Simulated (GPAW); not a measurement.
## A GW run on BeTe (P6_3mc) in GPAW, with inputs changed

A base run on BeTe (P6_3mc), then changed inputs.

Main program and level: GPAW 26.7.0; LDA and many-body steps on it, plane waves.

### 1. The structure

The structure is hexagonal, space group P6_3mc (No. 186). The conventional cell has a = 3.997 Å, b = 3.997 Å, c = 6.587 Å, α = 90.00°, β = 90.00°, γ = 120.00°. Be has 4 Te at 2.45 to 2.46 Å nearest. Te has 4 Be at 2.45 to 2.46 Å nearest. Farther neighbours and most contacts between anions are not listed.

Coordinates:

```xyz
4
Lattice="3.9966 0.0000 0.0000 -1.9983 3.4612 0.0000 0.0000 0.0000 6.5868" Properties=species:S:1:pos:R:3 pbc="T T T"
Be    1.9983    1.1537    3.2962
Be    0.0000    2.3075    0.0029
Te    1.9983    1.1537    5.7606
Te    0.0000    2.3075    2.4672
```

The cell and positions are those that the Materials Project relaxed with its own functionals (PBE, PBE+U or r2SCAN), kept fixed. This is not the form that BeTe usually takes at ambient conditions. Spin-orbit coupling is left out unless a step names it.

### 2. Base

This step: GPAW 26.7.0; G0W0 on LDA, plane waves, PAW.

G0W0 replaces the xc potential by the self-energy, built once from these orbitals. Only a window of levels is corrected, while the sums run over the empty bands that the input names.

File run.py:

```python
import json
import numpy as np
from gpaw.mpi import world
from gpaw.response.g0w0 import G0W0

gw = G0W0('full.gpw',
    filename='gw',
    kpts=[0, 4],
    bands=(6, 10),
    ecut=48,
    nbands=68,
    integrate_gamma='WS',
    ppa=True)
gw.calculate()
res = {mode: {k: v for k, v in r.items() if k != 'sigma_eskwn'}
       for mode, r in gw.all_results.items()}

if world.rank == 0:
    with open('result.json', 'w') as f:
        json.dump(res, f, default=lambda x: x.tolist())
```

The run is started by

```console
$ mpirun -n 4 gpaw python run.py
```

Numbers of over 12 decimals in the logs are rounded to 6 here.

Output:

```text
Using integrator: PointIntegrator
FrequencyGridDescriptor(from 0.000+0.000j to 0.000+27.211j eV, 2 points)
Nonperiodic BCs:  [False False False]
Using integrator: PointIntegrator
FrequencyGridDescriptor(from 0.000+0.000j to 0.000+27.211j eV, 2 points)
Nonperiodic BCs:  [False False False]
  ___  _ _ _
 |   || | | |
 | | || | | |
 |__ ||_____|
 |___|

BZ k-points: Symmetries present (total): 6

  [... matrices ...]
18 k-points: 3 x 3 x 2 Monkhorst-Pack grid + [0.000000,0.000000,1/4]
6 k-points in the irreducible part of the Brillouin zone
       k-points in crystal coordinates                weights
   0:     0.00000000    0.00000000    0.00000000          1/18
   1:     0.00000000    0.00000000    0.50000000          1/18
   2:     0.33333333    0.00000000    0.00000000          6/18
   3:     0.33333333    0.00000000    0.50000000          6/18
   4:     0.33333333    0.33333333    0.00000000          2/18
   5:     0.33333333    0.33333333    0.50000000          2/18

Distributing spins, k-points and bands (1 x 2 x 4) over 4 processes
Number of blocks: 1

Quasi particle states:
k-points (IBZ indices): [0, 4]
Band range: (6, 10)
  [... matrices ...]
Computational parameters:
Plane wave cut-off: 48 eV
Number of bands: 68
Coulomb cutoff: None
Broadening: 0.1 eV

fxc modes: GW
Kernel: RPA
Using Godby-Needs plasmon-pole approximation:
  Fitting energy: i*E0, E0 = 1.000 Hartree
Summing all q:

Calculating screened Coulomb potential
No Coulomb truncation
FrequencyGridDescriptor(from 0.000+0.000j to 0.000+27.211j eV, 2 points)
Removing empty qpoint cache files...

Calculating chi0 body with:
    Ground state adapter containing:
    Number of spins: 1
    Number of kpoints: 18
    Number of irreducible kpoints: 6
    Number of completely occupied states: 8
    Number of partially occupied states: 8
    Occupied states memory: 2.8125 M / cpu

    Linear response parametrization:
    q_c: [0.0, 0.0, 0.0]
    Number of frequency points: 2
    Planewave cutoff: 48.0
    Number of bands: 68
    Number of planewaves: 67
    Broadening (eta): 1e-06
    comm.size: 4
    kncomm.size: 4
    blockcomm.size: 1

    Memory estimate of potentially large arrays:
        chi0_wGG: 0.136993 M / cpu
Integrating chi0 body.

Symmetries of q_c:
    Direct symmetries (Uq -> q): 6
    Indirect symmetries (TUq -> q): 6
In total 12 allowed symmetries.

  [... matrices ...]
6 groups of equivalent kpoints. 66.666667% reduction.

Integral kind: response function
Integrating chi0 head and wings.

Symmetries of q_c:
    Direct symmetries (Uq -> q): 6
    Indirect symmetries (TUq -> q): 6
In total 12 allowed symmetries.

  [... matrices ...]
6 groups of equivalent kpoints. 66.666667% reduction.

Integral kind: response function wings

Calculating chi0 body with:
    Ground state adapter containing:
    Number of spins: 1
    Number of kpoints: 18
    Number of irreducible kpoints: 6
    Number of completely occupied states: 8
    Number of partially occupied states: 8
    Occupied states memory: 2.8125 M / cpu

    Linear response parametrization:
[... the further q-points ...]

Results:
f:      Occupation numbers
eps:     KS-eigenvalues [eV]
vxc:     KS vxc [eV]
exx:     Exact exchange [eV]
sigma:   Self-energies [eV]
dsigma:  Self-energy derivatives
Z:       Renormalization factors
qp:      QP-energies [eV]

k-point 0 (0): (0.000, 0.000, 0.000)                GW
band       f     eps     vxc     exx   sigma  dsigma       Z      qp
                                                                   GW
   6   1.000   4.608 -14.817 -16.426   1.776  -0.245   0.803   4.743
   7   1.000   4.608 -14.817 -16.426   1.776  -0.245   0.803   4.743
   8   0.000   7.302 -11.927  -7.118  -3.726  -0.254   0.798   8.166
   9   0.000   8.000 -12.410  -7.440  -3.726  -0.249   0.801   8.996

k-point 1 (4): (0.333, 0.333, 0.000)                GW
band       f     eps     vxc     exx   sigma  dsigma       Z      qp
                                                                   GW
   6   1.000   1.691 -12.455 -14.980   2.247  -0.274   0.785   1.473
   7   1.000   1.770 -12.505 -14.978   2.194  -0.268   0.789   1.550
   8   0.000   6.918  -8.980  -4.897  -3.458  -0.232   0.812   7.425
   9   0.000  10.529 -11.606  -5.527  -4.621  -0.282   0.780  11.666
```

The job ended after 9.7 s (4 MPI ranks of Intel Xeon Platinum 8488C (Sapphire Rapids), shared host; peak memory 1.1 GiB).

This step gave:

```
G0W0 gap on the points computed              : 2.682 eV
least direct G0W0 gap on the computed points : 3.423 eV
Z at the valence top                         : 0.8035
Z at the conduction bottom                   : 0.8116
starting gap on the mesh                     : 2.310 eV
k of the valence top                         : 0, 0, 0
k of the conduction bottom                   : 0.3333, 0.3333, 0
```

The gap on the mesh goes from 2.31 eV to 2.68 eV, a correction of +0.37 eV.

### 3. No empty band in the sums

run.py: that of step 2 with these lines changed.

```diff
@@ -9,4 +9,4 @@
     bands=(6, 10),
-    ecut=48,
-    nbands=68,
+    ecut=64,
+    nbands=8,
     integrate_gamma='WS',
```

The run is started by

```console
$ mpirun -n 4 gpaw python run.py
```

Output:

```text
Using integrator: PointIntegrator
FrequencyGridDescriptor(from 0.000+0.000j to 0.000+27.211j eV, 2 points)
Nonperiodic BCs:  [False False False]
Using integrator: PointIntegrator
FrequencyGridDescriptor(from 0.000+0.000j to 0.000+27.211j eV, 2 points)
Nonperiodic BCs:  [False False False]
  ___  _ _ _
 |   || | | |
 | | || | | |
 |__ ||_____|
 |___|

BZ k-points: Symmetries present (total): 6

  [... matrices ...]
18 k-points: 3 x 3 x 2 Monkhorst-Pack grid + [0.000000,0.000000,1/4]
6 k-points in the irreducible part of the Brillouin zone
       k-points in crystal coordinates                weights
   0:     0.00000000    0.00000000    0.00000000          1/18
   1:     0.00000000    0.00000000    0.50000000          1/18
   2:     0.33333333    0.00000000    0.00000000          6/18
   3:     0.33333333    0.00000000    0.50000000          6/18
   4:     0.33333333    0.33333333    0.00000000          2/18
   5:     0.33333333    0.33333333    0.50000000          2/18

Distributing spins, k-points and bands (1 x 2 x 4) over 4 processes
Number of blocks: 1

Quasi particle states:
k-points (IBZ indices): [0, 4]
Band range: (6, 10)
  [... matrices ...]
Computational parameters:
Plane wave cut-off: 64 eV
Number of bands: 8
Coulomb cutoff: None
Broadening: 0.1 eV

fxc modes: GW
Kernel: RPA
Using Godby-Needs plasmon-pole approximation:
  Fitting energy: i*E0, E0 = 1.000 Hartree
Summing all q:

Calculating screened Coulomb potential
No Coulomb truncation
FrequencyGridDescriptor(from 0.000+0.000j to 0.000+27.211j eV, 2 points)
Removing empty qpoint cache files...

Calculating chi0 body with:
    Ground state adapter containing:
    Number of spins: 1
    Number of kpoints: 18
    Number of irreducible kpoints: 6
    Number of completely occupied states: 8
[...]
Number of frequency points: 2
    Planewave cutoff: 64.0
    Number of bands: 8
    Number of planewaves: 99
    Broadening (eta): 1e-06
    comm.size: 4
    kncomm.size: 4
    blockcomm.size: 1

    Memory estimate of potentially large arrays:
        chi0_wGG: 0.299103 M / cpu
Integrating chi0 body.

Symmetries of q_c:
    Direct symmetries (Uq -> q): 6
    Indirect symmetries (TUq -> q): 6
In total 12 allowed symmetries.

  [... matrices ...]
6 groups of equivalent kpoints. 66.666667% reduction.

Integral kind: response function
Integrating chi0 head and wings.

Symmetries of q_c:
    Direct symmetries (Uq -> q): 6
    Indirect symmetries (TUq -> q): 6
In total 12 allowed symmetries.

  [... matrices ...]
6 groups of equivalent kpoints. 66.666667% reduction.

Integral kind: response function wings

Calculating chi0 body with:
    Ground state adapter containing:
    Number of spins: 1
    Number of kpoints: 18
    Number of irreducible kpoints: 6
    Number of completely occupied states: 8
    Number of partially occupied states: 8
    Occupied states memory: 2.8125 M / cpu

    Linear response parametrization:
[... the further q-points ...]

Results:
f:      Occupation numbers
eps:     KS-eigenvalues [eV]
vxc:     KS vxc [eV]
exx:     Exact exchange [eV]
sigma:   Self-energies [eV]
dsigma:  Self-energy derivatives
Z:       Renormalization factors
qp:      QP-energies [eV]

k-point 0 (0): (0.000, 0.000, 0.000)                GW
band       f     eps     vxc     exx   sigma  dsigma       Z      qp
                                                                   GW
   6   1.000   4.608 -14.817 -16.426     nan     nan     nan     nan
   7   1.000   4.608 -14.817 -16.426     nan     nan     nan     nan
   8   0.000   7.302 -11.927  -7.118     nan     nan     nan     nan
[...]
k-point 1 (4): (0.333, 0.333, 0.000)                GW
band       f     eps     vxc     exx   sigma  dsigma       Z      qp
                                                                   GW
[...]
8   0.000   6.918  -8.980  -4.897     nan     nan     nan     nan
   9   0.000  10.529 -11.606  -5.527     nan     nan     nan     nan
```

Wall time 6 s (4 MPI ranks); peak memory 0.9 GiB.

The run ended normally, though the input holds a fault or crude settings.

The fault put into this input: no empty band in the sums.

### 4. The runs together

Times are wall times on 4 MPI ranks of Intel Xeon Platinum 8488C (Sapphire Rapids), shared host, good to a factor of about two.

```csv
run,mesh,bands,screening cutoff (eV),DFT gap (eV),gap on the mesh (eV),direct (eV),time
base,3×3×2,68,48,2.310,2.682,3.423,9.7 s
```

### 5. Outcome

| Property | Result |
| --- | --- |
| base | 2.682 eV |
| known limits | not at the basis limit; no spin-orbit coupling; coarse k mesh |

What this shows: Bands and cutoff are finite, so the gap is not at the basis limit. The miss can reach some tenths of an eV and take either sign; the mesh is an error of its own. These stock PAW sets were not made for GW; the filled d or f shell of Te lies in the frozen core, which bears on start and correction. In the G0W0 run levels were corrected at 2 k points alone, so a gap called «on the mesh» is the least over those, and an edge elsewhere would be missed. A denser mesh or path gives a starting gap of 2.20 eV: the GW mesh misses a band edge, so its gaps are not the fundamental one. The 3×3×2 mesh is coarse for this cell, which bears on the long-range parts of exchange and screening. The many-body steps are scalar-relativistic: spin-orbit coupling is not in them.

[Paths, hosts, dates, memory and timing lines, banners, echoed tables and standing remarks are left out of the program output.]

[Logs are printed without paths, hosts, clocks, repeated set-up lines and the standing remarks that a program may print on its own settings, such as how far it seeks lower states.]

[Runs of the session that timed out or met a known fault of the program may be left out.]

[Hosts, paths, dates, database ids (printed as entryN), source tags and the programs' standing remarks are cut or masked in the printed files.]
